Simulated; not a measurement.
# ZnAs2 (P2_1/c): band gap by G0W0 on r2SCAN

Wanted: the gap of ZnAs2 (P2_1/c) with a many-body correction, and the time that it takes.

Main program and level: unnamed code; r2SCAN, then G0W0 on it, plane waves, PAW.

**The experiments to reproduce.**

- Gap 1.052 eV: direct gap from exciton series; exciton optical spectroscopy; bulk crystal (pure crystal, value quoted from earlier work) (quoted in “Excitons and Excitonic Molecules in Mixed Zn(P1-xAsx)2 Crystals”, 2001, arxiv:cond-mat/0103388).

- Gap 1.0384 eV: lowest-energy free exciton peak of the direct-gap bulk crystal (optical gap); optical exciton spectroscopy; bulk crystal (quoted in “Optical Properties and Structure of Most Stable Subnanometer (ZnAs2)n Clusters”, 2005, arxiv:cond-mat/0506679).

## 1. The structure

The structure is monoclinic, space group P2_1/c (No. 14). Conventional cell: a = 9.287 Å, b = 7.691 Å, c = 8.010 Å, α = 90.00°, β = 102.28°, γ = 90.00°. Nearest to Zn lie 4 As at 2.46 to 2.53 Å. Nearest to Zn lie 4 As at 2.42 to 2.50 Å. As has 2 As at 2.41 to 2.42 Å and 2 Zn at 2.45 to 2.50 Å nearest. Nearest to As lie 2 As at 2.42 to 2.45 Å and 2 Zn at 2.46 to 2.51 Å. Nearest to As lie 2 As at 2.41 Å and 2 Zn at 2.42 to 2.43 Å. Nearest to As lie 2 As at 2.41 to 2.45 Å and 2 Zn at 2.50 to 2.53 Å. Farther neighbours are not listed.

The cell and positions come from the Crystallography Open Database and are kept as given unless a step says otherwise. The default PAW set here is soft_2. Its files were made with PBE.

## 2. Bands along the symmetry lines

Levels along a band path and on the mesh show where this functional puts the band edges.

This step: DFT, r2SCAN, plane waves, PAW.

Contents of input.yaml:

```yaml
crystal:
  lattice:
    - [9.287, 0.0, 0.0]
    - [0.0, 7.691, 0.0]
    - [-1.7036414537, 0.0, 7.8267302111]
  atoms:
    - { symbol: Zn, position: [0.3925, 0.0963, 0.2207] }
    - { symbol: Zn, position: [0.6075, 0.5963, 0.2793] }
    - { symbol: Zn, position: [0.6075, 0.9037, 0.7793] }
    - { symbol: Zn, position: [0.3925, 0.4037, 0.7207] }
    - { symbol: Zn, position: [0.0809, 0.7479, 0.3957] }
    - { symbol: Zn, position: [0.9191, 0.2479, 0.1043] }
    - { symbol: Zn, position: [0.9191, 0.2521, 0.6043] }
    - { symbol: Zn, position: [0.0809, 0.7521, 0.8957] }
    - { symbol: As, position: [0.2414, 0.4918, 0.4368] }
    - { symbol: As, position: [0.7586, 0.9918, 0.0632] }
    - { symbol: As, position: [0.7586, 0.5082, 0.5632] }
    - { symbol: As, position: [0.2414, 0.0082, 0.9368] }
    - { symbol: As, position: [0.3803, 0.4224, 0.2226] }
    - { symbol: As, position: [0.6197, 0.9224, 0.2774] }
    - { symbol: As, position: [0.6197, 0.5776, 0.7774] }
    - { symbol: As, position: [0.3803, 0.0776, 0.7226] }
    - { symbol: As, position: [0.0691, 0.2532, 0.3919] }
    - { symbol: As, position: [0.9309, 0.7532, 0.1081] }
    - { symbol: As, position: [0.9309, 0.7468, 0.6081] }
    - { symbol: As, position: [0.0691, 0.2468, 0.8919] }
    - { symbol: As, position: [0.2401, 0.013, 0.4345] }
    - { symbol: As, position: [0.7599, 0.513, 0.0655] }
    - { symbol: As, position: [0.7599, 0.987, 0.5655] }
    - { symbol: As, position: [0.2401, 0.487, 0.9345] }
kpoints:
  mp_grid: { grid: [4, 4, 4] }
  band_path:
    path:
      - [0.0, 0.0, 0.0]
      - [0.0, 0.5, 0.0]
      - [0.0, 0.5, 0.5]
      - [0.0, 0.0, 0.5]
      - [0.0, 0.0, 0.0]
      - [-0.5, 0.0, 0.5]
      - [-0.5, 0.5, 0.5]
      - [0.0, 0.5, 0.0]
      - [-0.5, 0.5, 0.0]
      - [-0.5, 0.0, 0.0]
      - [0.0, 0.0, 0.0]
    npoints: 10
hamiltonian:
  xc: r2scan
scf:
  occupations: { method: fermi_dirac, width: 0.02 }
  n_extra_bands: 12
output:
  eigenvalues: true
```

Started as:

```sh
dft run input.yaml --threads 32 --pin off --max-ram 129024MiB --backend cuda --events-out ev --progress --plain --runs-dir out --devices 1 --max-vram 157GiB  # rebuilt from the run's record
```

Numbers of over 12 decimals in the logs are rounded to 6 here.

The log of the run:

```text
scf.n_extra_bands = 12 over 168 filled bands (N_el = 336.0): the run solves 180 bands
GPUs: using 1 of 1 available (devices: 1).
Engine: dft, aarch64-unknown-linux-gnu
Pseudopotentials: kind: paw
Pseudopotential: Zn, paw, valence charge 12, recommended cutoff 500 eV (meta_gga), Zn.paw
Pseudopotential: As, paw, valence charge 15, recommended cutoff 500 eV (meta_gga), As.paw
Functional definition: r2SCAN
  parameter k0 = 0.174
  parameter k1 = 0.065
  parameter a1 = 4.9479
  exchange = r2scan_x(k0 = k0, k1 = k1, a1 = a1)
  correlation = r2scan_c
[...]
Crystal: 24 atoms, lattice volume = 559.035 Å³
Basis set: ecut = 500 eV, 14167 PW (Γ), exchange–correlation on 288×240×240 points (64 copies of the dense FFT grid, shifted against one another)
Bands: 180, of which v1, the nominal top of the filled ones, is band 168 counted from 1 (167 counted from 0)
Symmetry: 4 space group operations
Space group: P21/c (ITA 14), of the structure as read, at distance tolerance 8.2e-5 Å
k-points: 30 of 64
Non-local potential: Zn, projectors of the file, l = 0: 2, l = 1: 2, l = 2: 3, l = 3: 1
Non-local potential: As, projectors of the file, l = 0: 2, l = 1: 2, l = 2: 3, l = 3: 1
PAW form: soft (Blöchl's): semilocal exchange-correlation on the pseudo side does not see the compensation charge
PAW frozen core: Zn, regenerated for the run's functional (the file was generated under x = pbe(κ = 0.804, μ = 0.219515), c = pbe(β = 0.066725))
PAW frozen core: As, regenerated for the run's functional (the file was generated under x = pbe(κ = 0.804, μ = 0.219515), c = pbe(β = 0.066725))
PAW one-centre angular grid: Zn, 590 points (default); XC on 261 of its mesh's 2673 points in the sphere
PAW one-centre angular grid: As, 590 points (default); XC on 160 Gauss nodes
Initial density: superposition of atomic densities (neutral atoms: chi_scale 0, normalization atom), corrected by the library's trained network
Initial wavefunctions: pseudopotential atomic-orbital guess
[...]
Functional: x = r2scan, c = r2scan; τ floored in thin density (d = 2e-4 eV/Å³)
SCF iter   1: F=—  HF=-104443.918928 eV  |F-HF|=—  |Δ(HF+E_count)|=         —  Δρ=1.11e-2  dr2=3.75e-1  dr2_τ=4.90e-2  ethr=1.77e-3  ⟨swp⟩=6.0  Hψ=21625  notcnv=0
preconditioner: auto → Resta (q_TF=auto, 2.506 Å⁻¹)  ε∞=6.4  [insulator: Δε(μ)=0.517 eV  Ē_g=8.946 eV  σ=0.020 eV  W_gap=1.00  n_scr=150 (ndim 8)  ℏωp=20.8 eV  f_vac=0.120  D(μ)=0.00/eV (n_scr^D=0)  ε∞_Penn≈6.4]
SCF iter   2: F=—  HF=-104443.944664 eV  |F-HF|=—  |Δ(HF+E_count)|=   2.57e-2  Δρ=1.95e-3  dr2=1.91e-2  dr2_τ=1.48e-3  ethr=1.12e-4  ⟨swp⟩=2.5  Hψ=9954  notcnv=0  defer=179
SCF iter   3: F=—  HF=-104443.933054 eV  |F-HF|=—  |Δ(HF+E_count)|=   1.16e-2  Δρ=2.47e-3  dr2=2.13e-2  dr2_τ=7.79e-5  ethr=5.68e-6  ⟨swp⟩=2.0  Hψ=7761  notcnv=0  defer=179
SCF iter   4: F=—  HF=-104443.932412 eV  |F-HF|=—  |Δ(HF+E_count)|=   6.41e-4  Δρ=7.52e-4  dr2=3.06e-3  dr2_τ=2.88e-5  ethr=5.68e-6  ⟨swp⟩=2.0  Hψ=7562  notcnv=0  defer=179
SCF iter   5: F=—  HF=-104443.932308 eV  |F-HF|=—  |Δ(HF+E_count)|=   1.04e-4  Δρ=2.41e-4  dr2=4.55e-4  dr2_τ=3.94e-6  ethr=9.10e-7  ⟨swp⟩=2.0  Hψ=10261  notcnv=0  defer=179
SCF iter   6: F=—  HF=-104443.930639 eV  |F-HF|=—  |Δ(HF+E_count)|=   1.67e-3  Δρ=1.16e-4  dr2=8.43e-5  dr2_τ=5.37e-7  ethr=1.35e-7  ⟨swp⟩=2.0  Hψ=7831  notcnv=0  defer=179
[...]
SCF iter   8: F=—  HF=-104443.931438 eV  |F-HF|=—  |Δ(HF+E_count)|=   7.43e-7  Δρ=1.82e-5  dr2=1.95e-6  dr2_τ=1.70e-8  ethr=5.49e-9  ⟨swp⟩=2.0  Hψ=7616  notcnv=0  defer=179
SCF iter   9: F=—  HF=-104443.931439 eV  |F-HF|=—  |Δ(HF+E_count)|=   1.83e-6  Δρ=7.87e-6  dr2=4.31e-7  dr2_τ=5.54e-9  ethr=5.80e-10  ⟨swp⟩=2.0  Hψ=8711  notcnv=0  defer=179
SCF iter  10: F=-104443.931439 eV  HF=-104443.931439 eV  |F-HF|=4.47e-8  |Δ(HF+E_count)|=   1.84e-8  Δρ=3.09e-6  dr2=5.98e-8  dr2_τ=4.76e-10  ethr=2.98e-11  ⟨swp⟩=8.0  Hψ=21404  notcnv=0
SCF 1 converged in 10 iterations: F = -104443.931439 eV  dr2 = 5.98e-8
  greatest PAW one-centre occupation: 0.999 electrons in one spin orbital (limit 2), on the As atom at site 11 (counted from 0), in its partial waves of l = 2
[...]
SCF converged after 10 iterations
[...]
k-point 2: bands = ["-28.8653", "-28.8653", "-28.8652", "-28.8652", "-28.8342", "-28.8342", "-28.8341", "-28.8341", "-28.7883", "-28.7883", "-28.7882", "-28.7882", "-28.7746", "-28.7746", "-28.7745", "-28.7745", "-28.7540", "-28.7540", "-28.7540", "-28.7540", "-28.7367", "-28.7367", "-28.7364", "-28.7364", "-28.7082", "-28.7082", "-28.7082", "-28.7082", "-28.6857", "-28.6857", "-28.6855", "-28.6855", "-28.6794", "- [...]
  k-point 29: bands = ["-28.8653", "-28.8653", "-28.8653", "-28.8653", "-28.8342", "-28.8342", "-28.8341", "-28.8341", "-28.7883", "-28.7883", "-28.7883", "-28.7883", "-28.7746", "-28.7746", "-28.7745", "-28.7745", "-28.7540", "-28.7540", "-28.7540", "-28.7540", "-28.7366", "-28.7366", "-28.7365", "-28.7365", "-28.7082", "-28.7082", "-28.7082", "-28.7082", "-28.6857", "-28.6857", "-28.6855", "-28.6855", "-28.6793", " [...]
```

The job ended after 5.2 s (1 × NVIDIA GB200 with 32 threads of Arm Neoverse V2, shared host; peak memory 1.9 GiB; 62 s of CPU time).

In the SCF lines HF is the Harris–Foulkes energy and dr2 the Hartree energy of the density residual, in eV; the loop may stop once dr2 is under the threshold and the program's other checks hold. Hψ counts applications of the Hamiltonian.

Numbers from this step:

- filled bands: 168
- gap: 0.4954 eV
- valence top at: Γ
- conduction bottom at: Γ
- least direct gap: 0.4954 eV

Over mesh and path the gap is 0.495 eV, direct, at k = Γ.

The electronic bands at the labelled points (eV, zero at the top of the highest nominally filled band):

```csv
point,band 165,band 166,band 167,band 168,band 169,band 170,band 171,band 172
Γ,-1.22,-0.51,-0.50,0.00,0.50,1.05,1.26,1.60
halfway,-1.25,-0.72,-0.34,-0.03,0.79,0.97,1.40,1.43
Z,-0.82,-0.82,-0.11,-0.11,0.93,0.93,1.23,1.23
halfway,-1.18,-1.18,-0.78,-0.78,1.49,1.49,1.71,1.71
D,-1.38,-1.38,-1.13,-1.13,1.64,1.64,1.64,1.64
halfway,-1.26,-1.26,-1.18,-1.18,1.62,1.62,2.02,2.02
B,-1.25,-1.25,-1.02,-1.02,1.56,1.56,1.93,1.93
halfway,-1.21,-0.96,-0.91,-0.60,1.18,1.45,1.50,1.86
Γ,-1.22,-0.51,-0.50,0.00,0.50,1.05,1.26,1.60
halfway,-1.10,-1.09,-0.88,-0.48,1.05,1.31,1.54,1.56
A,-1.07,-1.07,-0.79,-0.79,1.25,1.25,1.62,1.62
halfway,-1.20,-1.20,-0.84,-0.84,1.76,1.76,2.02,2.02
E,-1.20,-1.20,-0.98,-0.98,1.90,1.90,1.99,1.99
halfway,-1.22,-1.22,-0.70,-0.70,1.30,1.30,2.02,2.02
Z,-0.82,-0.82,-0.11,-0.11,0.93,0.93,1.23,1.23
halfway,-1.21,-1.21,-0.22,-0.22,0.87,0.87,1.51,1.51
C2,-1.14,-1.14,-0.34,-0.34,0.78,0.78,1.67,1.67
halfway,-1.19,-0.99,-0.41,-0.35,0.89,0.90,1.06,1.80
Y2,-0.99,-0.88,-0.40,-0.38,0.66,0.98,1.09,1.33
halfway,-1.18,-0.93,-0.49,-0.15,0.82,1.07,1.09,1.70
Γ,-1.22,-0.51,-0.50,0.00,0.50,1.05,1.26,1.60
```

## 3. The quasiparticle correction

G0W0 replaces the xc potential by a self-energy built once from the orbitals of the start. Levels are corrected in the window of bands that the input names, at points of the mesh.

This step: G0W0 on r2SCAN, plane waves, PAW.

input.yaml, as its differences from that of step 2:

```diff
@@ -31,23 +31,13 @@
 kpoints:
-  mp_grid: { grid: [4, 4, 4] }
-  band_path:
-    path:
-      - [0.0, 0.0, 0.0]
-      - [0.0, 0.5, 0.0]
-      - [0.0, 0.5, 0.5]
-      - [0.0, 0.0, 0.5]
-      - [0.0, 0.0, 0.0]
-      - [-0.5, 0.0, 0.5]
-      - [-0.5, 0.5, 0.5]
-      - [0.0, 0.5, 0.0]
-      - [-0.5, 0.5, 0.0]
-      - [-0.5, 0.0, 0.0]
-      - [0.0, 0.0, 0.0]
-    npoints: 10
+  mp_grid: { grid: [2, 2, 2] }
 hamiltonian:
   xc: r2scan
+  pseudopotentials: { kind: paw, source: dft }
 scf:
-  occupations: { method: fermi_dirac, width: 0.02 }
-  n_extra_bands: 12
-output:
-  eigenvalues: true
+  occupations: { method: fixed }
+gw:
+  n_empty_bands: 5321
+  ecut_chi: 260.0
+  qp_bands: [v4, c4]
+  qp_kpoints: band_edges
+  screening: { model: contour_deformation }
```

The log of the run:

```text
GPUs: using 1 of 1 available (devices: 1).
[...]
Crystal: 24 atoms, lattice volume = 559.035 Å³
Basis set: ecut = 660 eV, 21525 PW (Γ), exchange–correlation on 320×288×288 points (64 copies of the dense FFT grid, shifted against one another)
Bands: 240, of which v1, the nominal top of the filled ones, is band 200 counted from 1 (199 counted from 0)
Symmetry: 4 space group operations
[...]
k-points: 8
[...]
SCF iter   1: F=—  HF=-137760.796124 eV  |F-HF|=—  |Δ(HF+E_count)|=         —  Δρ=6.77e-2  dr2=1.99e1  dr2_τ=9.12e-2  ethr=3.10e-3  ⟨swp⟩=4.4  Hψ=5478  notcnv=0  defer=287
[...]
SCF iter   6: F=—  HF=-137755.775991 eV  |F-HF|=—  |Δ(HF+E_count)|=   5.53e-5  Δρ=8.44e-4  dr2=2.47e-3  dr2_τ=6.58e-5  ethr=2.02e-6  ⟨swp⟩=2.0  Hψ=3210  notcnv=0  defer=302
[...]
SCF iter  10: F=—  HF=-137755.775825 eV  |F-HF|=—  |Δ(HF+E_count)|=   5.96e-6  Δρ=1.02e-5  dr2=7.98e-7  dr2_τ=3.32e-8  ethr=1.41e-9  ⟨swp⟩=2.0  Hψ=2921  notcnv=0  defer=279
[...]
SCF iter  12: F=-137755.775825 eV  HF=-137755.775825 eV  |F-HF|=7.42e-9  |Δ(HF+E_count)|=   1.77e-8  Δρ=2.40e-6  dr2=2.22e-8  dr2_τ=4.47e-10  ethr=2.50e-11  ⟨swp⟩=9.1  Hψ=9138  notcnv=0
SCF 1 converged in 12 iterations: F = -137755.775825 eV  dr2 = 2.22e-8
[...]
NSCF: frozen V_eff on 8 k-points
[...]
SCF converged after 12 iterations
[...]
1   197      7.0786   -16.6894     1.5672   -14.6899  0.7349     6.6028     6.6464  root ?
     1   198      7.0786   -16.6894     1.5672   -14.6899  0.7349     6.6028     6.6464  root ?
     1   199      7.3068   -17.0382     1.4128   -15.2006  0.7382     6.8428     6.8820  root ?
     1   200      7.3068   -17.0382     1.4128   -15.2006  0.7382     6.8428     6.8820  root ?
     1   201      9.8892    -9.6304    -3.9449   -13.5291  0.7516     9.8431     9.8429  root
     1   202      9.8892    -9.6304    -3.9449   -13.5291  0.7516     9.8431     9.8429  root
     1   203     10.2632    -9.0711    -3.9274   -12.9508  0.7484    10.2157    10.2154  root
     1   204     10.2632    -9.0711    -3.9274   -12.9508  0.7484    10.2157    10.2154  root
     2   197      7.5080   -17.7577     1.3563   -15.9812  0.7415     7.0510     7.0878  root ?
     2   198      7.5080   -17.7577     1.3563   -15.9812  0.7415     7.0510     7.0878  root ?
     2   199      8.2180   -17.7204     1.3321   -15.9513  0.7435     7.7342     7.7809  root ?
     2   200      8.2180   -17.7204     1.3321   -15.9513  0.7435     7.7342     7.7809  root ?
     2   201      9.2571    -9.1871    -3.7002   -12.8238  0.7517     9.1938     9.1935  root
     2   202      9.2571    -9.1871    -3.7002   -12.8238  0.7517     9.1938     9.1935  root
     2   203      9.5630   -10.3752    -3.9975   -14.3536  0.7497     9.5439     9.5439  root
     2   204      9.5630   -10.3752    -3.9975   -14.3536  0.7497     9.5439     9.5439  root
     3   197      6.9504   -16.5274     1.5118   -14.5884  0.7343     6.4824     6.5232  root ?
     3   198      6.9504   -16.5274     1.5118   -14.5884  0.7343     6.4824     6.5232  root ?
     3   199      7.2017   -16.8482     1.5031   -14.9144  0.7365     6.7282     6.7710  root ?
     3   200      7.2017   -16.8482     1.5031   -14.9144  0.7365     6.7282     6.7710  root ?
     3   201      9.9689    -8.8230    -3.7538   -12.5126  0.7529     9.9050     9.9047  root
     3   202      9.9689    -8.8230    -3.7538   -12.5126  0.7529     9.9050     9.9047  root
     3   203      9.9689    -8.8230    -3.7538   -12.5126  0.7529     9.9050     9.9047  root
     3   204      9.9689    -8.8230    -3.7538   -12.5126  0.7529     9.9050     9.9047  root
     4   197      7.3419   -17.8850     1.5060   -15.9547  0.7383     6.8788     6.9176  root ?
     4   198      7.4427   -17.2382     1.3007   -15.5170  0.7417     6.9853     7.0223  root ?
     4   199      7.9282   -17.1725     1.4807   -15.2473  0.7406     7.4311     7.4837  root ?
     4   200      7.9500   -16.7676     1.3050   -15.0313  0.7415     7.4755     7.5187  root ?
     4   201      8.9861   -10.2409    -3.8066   -13.9985  0.7548     8.9373     8.9370  root
     4   202      9.3031    -9.1772    -3.6062   -12.6964  0.7522     9.2166     9.2161  root
     4   203      9.4150    -9.4610    -3.7617   -13.1809  0.7487     9.3734     9.3732  root
     4   204      9.6560    -9.3987    -3.8897   -13.2462  0.7527     9.6138     9.6137  root
     5   197      7.2650   -16.8152     1.4092   -14.9781  0.7381     6.7963     6.8373  root ?
     5   198      7.2650   -16.8152     1.4092   -14.9781  0.7381     6.7963     6.8373  root ?
     5   199      7.5394   -17.1739     1.3201   -15.4263  0.7407     7.0714     7.1120  root ?
     5   200      7.5394   -17.1739     1.3201   -15.4263  0.7407     7.0714     7.1120  root ?
     5   201      9.5800    -9.8539    -3.8522   -13.6487  0.7544     9.5229     9.5226  root
     5   202      9.5800    -9.8539    -3.8522   -13.6487  0.7544     9.5229     9.5226  root
     5   203      9.9519    -8.8676    -3.7798   -12.5806  0.7529     9.8854     9.8850  root
     5   204      9.9519    -8.8676    -3.7798   -12.5806  0.7529     9.8854     9.8850  root
     6   197      7.1915   -17.0336     1.3943   -15.2187  0.7378     6.7337     6.7709  root ?
     6   198      7.1915   -17.0336     1.3943   -15.2187  0.7378     6.7337     6.7709  root ?
     6   199      7.9839   -17.2058     1.3681   -15.4028  0.7414     7.5037     7.5490  root ?
     6   200      7.9839   -17.2058     1.3681   -15.4028  0.7414     7.5037     7.5490  root ?
     6   201      9.1015    -9.0555    -3.6468   -12.6336  0.7532     9.0331     9.0327  root
     6   202      9.1015    -9.0555    -3.6468   -12.6336  0.7532     9.0331     9.0327  root
     6   203      9.9982    -9.7221    -3.8958   -13.5725  0.7467     9.9531     9.9528  root
     6   204      9.9982    -9.7221    -3.8958   -13.5725  0.7467     9.9531     9.9528  root
     7   197      7.1264   -16.9895     1.4792   -15.0816  0.7372     6.6561     6.6976  root ?
     7   198      7.1264   -16.9895     1.4792   -15.0816  0.7372     6.6561     6.6976  root ?
     7   199      7.3460   -17.1333     1.4684   -15.2347  0.7381     6.8736     6.9158  root ?
     7   200      7.3460   -17.1333     1.4684   -15.2347  0.7381     6.8736     6.9158  root ?
     7   201     10.2234    -9.3392    -3.9207   -13.2249  0.7471    10.1885    10.1884  root
     7   202     10.2234    -9.3392    -3.9207   -13.2249  0.7471    10.1885    10.1884  root
     7   203     10.3184    -8.9438    -3.9317   -12.8093  0.7494    10.2525    10.2522  root
     7   204     10.3184    -8.9438    -3.9317   -12.8093  0.7494    10.2525    10.2522  root
```

The job ended after 11 min (1 × NVIDIA GB200 with 32 threads; peak memory 54 GiB).

This step gave:

```yaml
bands_summed: 5521
rpa_eps_infinity_on_this_mesh_eigenvalues: 12.86, 14.10, 35.46
plane_waves_in_the_screening_matrix: 5331
q_points_in_the_mesh: 8
g0w0_gap_over_the_corrected_points: 0.8610 eV
k_of_the_valence_top: 0, 0, 0
k_of_the_conduction_bottom: 0, 0, 0
starting_gap_on_the_mesh: 0.4947 eV
z_at_the_valence_top: 0.7451
z_at_the_conduction_bottom: 0.7554
least_direct_g0w0_gap_over_the_corrected_points: 0.8610 eV
```

Over all 8 irreducible mesh points the G0W0 gap is 0.861 eV, direct, at k = Γ. The r2SCAN gap of this run on the mesh is 0.495 eV. The two states that bound the G0W0 gap lie that far apart at the start, so the correction of the gap is 0.861 − 0.495 = +0.366 eV. The start of this run differs from the step before in mesh (4×4×4 and 2×2×2), files (soft_2 PAW and hard PAW) and plane-wave cutoff (500 eV and 660 eV). The program marks 32 of the 64 corrected levels as in doubt (Σc rises), among them the valence top.

Labels follow the order of the start: v1 is the top filled band, c1 the lowest empty one; levels that stay degenerate share a row, the window can cut a multiplet, doubted levels are not marked in this list, bands outside the window were not corrected, and the list may be a part of the corrected levels. The levels before and after the correction (eV, zero at the valence-band top of each column):

```csv
,conduction bottom,valence top
Kohn-Sham,0.49,0.00
G0W0,0.86,0.00
```

```csv
,level,occupation,energy (eV)
Kohn-Sham,Γ v4,2,-1.212
Kohn-Sham,Γ v3,2,-0.512
Kohn-Sham,Γ v2,2,-0.498
Kohn-Sham,Γ v1,2,0.000
Kohn-Sham,Γ c1,0,0.495
Kohn-Sham,Γ c2,0,1.052
Kohn-Sham,Γ c3,0,1.255
Kohn-Sham,Γ c4,0,1.607
G0W0,Γ v4,2,-1.208
G0W0,Γ v3,2,-0.520
G0W0,Γ v2,2,-0.468
G0W0,Γ v1,2,0.000
G0W0,Γ c1,0,0.861
G0W0,Γ c2,0,1.387
G0W0,Γ c3,0,1.643
G0W0,Γ c4,0,2.035
```

The parts of the quasiparticle energy for the two states that bound the G0W0 gap, in eV on the run's own scale (QP = start + Σx + Σc − Vxc, with Σc at the quasiparticle energy):

```csv
edge,k,band,start,Σx,Σc,Vxc,Z,QP
valence top,Γ,200,8.328,−17.405,1.225,−15.744,0.745,7.892
conduction bottom,Γ,201,8.823,−9.701,−3.654,−13.285,0.755,8.753
```

(Part 1 of 2 ends here.)

[Paths, hosts, dates, memory and timing lines, banners, echoed tables and standing remarks are left out of the program output.]

[Logs are printed without paths, hosts, clocks, repeated set-up lines and the standing remarks that a program may print on its own settings, such as how far it seeks lower states.]

[Runs of the session that timed out or met a known fault of the program may be left out.]

[Cells called generated may have been cut or substituted from an entry of the Crystallography Open Database or the Materials Project.]

[Hosts, paths, dates, database ids (printed as entryN), source tags and the programs' standing remarks are cut or masked in the printed files.]

[Where an RPA ε∞ is given, it is that of the G0W0 mesh and is not shown converged in it. Names of k-points follow the symmetry that the program found, which can be lower than the space group named. Band edges on a path are those of the sampled points; other points can move an edge, and change direct to indirect where valleys lie close.]

[Hybrid gaps are those of their k-mesh and are not shown converged in it.]
